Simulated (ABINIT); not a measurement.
An input for ABINIT 10.8.3 (InS (Pnnm)):

```
acell 3*1.0 Angstrom
rprim 
  4.443000000000 0.000000000000 0.000000000000
  0.000000000000 10.642000000000 0.000000000000
  0.000000000000 0.000000000000 3.940000000000
ntypat 2
znucl 49 16
natom 8
typat 1 1 1 1 2 2 2 2
xred 
  0.125000000000 0.121000000000 0.000000000000
  0.875000000000 0.879000000000 0.000000000000
  0.625000000000 0.379000000000 0.500000000000
  0.375000000000 0.621000000000 0.500000000000
  0.995000000000 0.355000000000 0.000000000000
  0.005000000000 0.645000000000 0.000000000000
  0.495000000000 0.145000000000 0.500000000000
  0.505000000000 0.855000000000 0.500000000000
pp_dirpath "pseudos"
pseudos "In.upf, S.upf"
ecut 33
ngkpt 4 1 4
nshiftk 1
shiftk 0 0 0
kptopt 1
chksymbreak 0
istwfk *1
occopt 1
irdwfk 1
optdriver 4
nband 155
gwcalctyp 10
ecutsigx 33
symsigma 1
nkptgw 9
kptgw 
  0.0000000000 0.0000000000 0.0000000000
  0.2500000000 0.0000000000 0.0000000000
  0.5000000000 0.0000000000 0.0000000000
  0.0000000000 0.0000000000 0.2500000000
  0.2500000000 0.0000000000 0.2500000000
  0.5000000000 0.0000000000 0.2500000000
  0.0000000000 0.0000000000 0.5000000000
  0.2500000000 0.0000000000 0.5000000000
  0.5000000000 0.0000000000 0.5000000000
bdgw 
  41 60
  41 60
  41 60
  41 60
  41 60
  41 60
  41 60
  41 60
  41 60
ecuteps 3.3
irdscr 1
ppmodel 1
irdqps 1
indata_prefix "in"
outdata_prefix "out"
tmpdata_prefix "tmp"
```

The database entry behind the starting cell differs from later determinations by our own check (old, unrefined inner coordinates), so it need not match the best structure at ambient conditions.

```sh
OMP_NUM_THREADS=1 mpirun -n 4 abinit run.abi > log
```

Question: Estimate wall time and host memory on 4 MPI ranks of Arm Neoverse V1, shared host.

It took 10 min; on shared hardware allow 5 min to 20 min. Peak host memory was 6.7 GiB.

[Paths, hosts, dates, memory and timing lines, banners, echoed tables and standing remarks are left out of the program output.]

[Logs are printed without paths, hosts, clocks, repeated set-up lines and the standing remarks that a program may print on its own settings, such as how far it seeks lower states.]

[Runs of the session that timed out or met a known fault of the program may be left out.]

[Hosts, paths, dates, database ids (printed as entryN), source tags and the programs' standing remarks are cut or masked in the printed files.]

[G0W0 gaps are taken among the corrected bands and points alone; a level outside them can change the order at an edge.]

[Where the unnamed code stands beside ABINIT at settings called matched, ABINIT's density can come from a denser mesh and the files from another edition; pairs whose starting gaps differed by over 0.03 eV were left out, so agreement reads better than it is.]
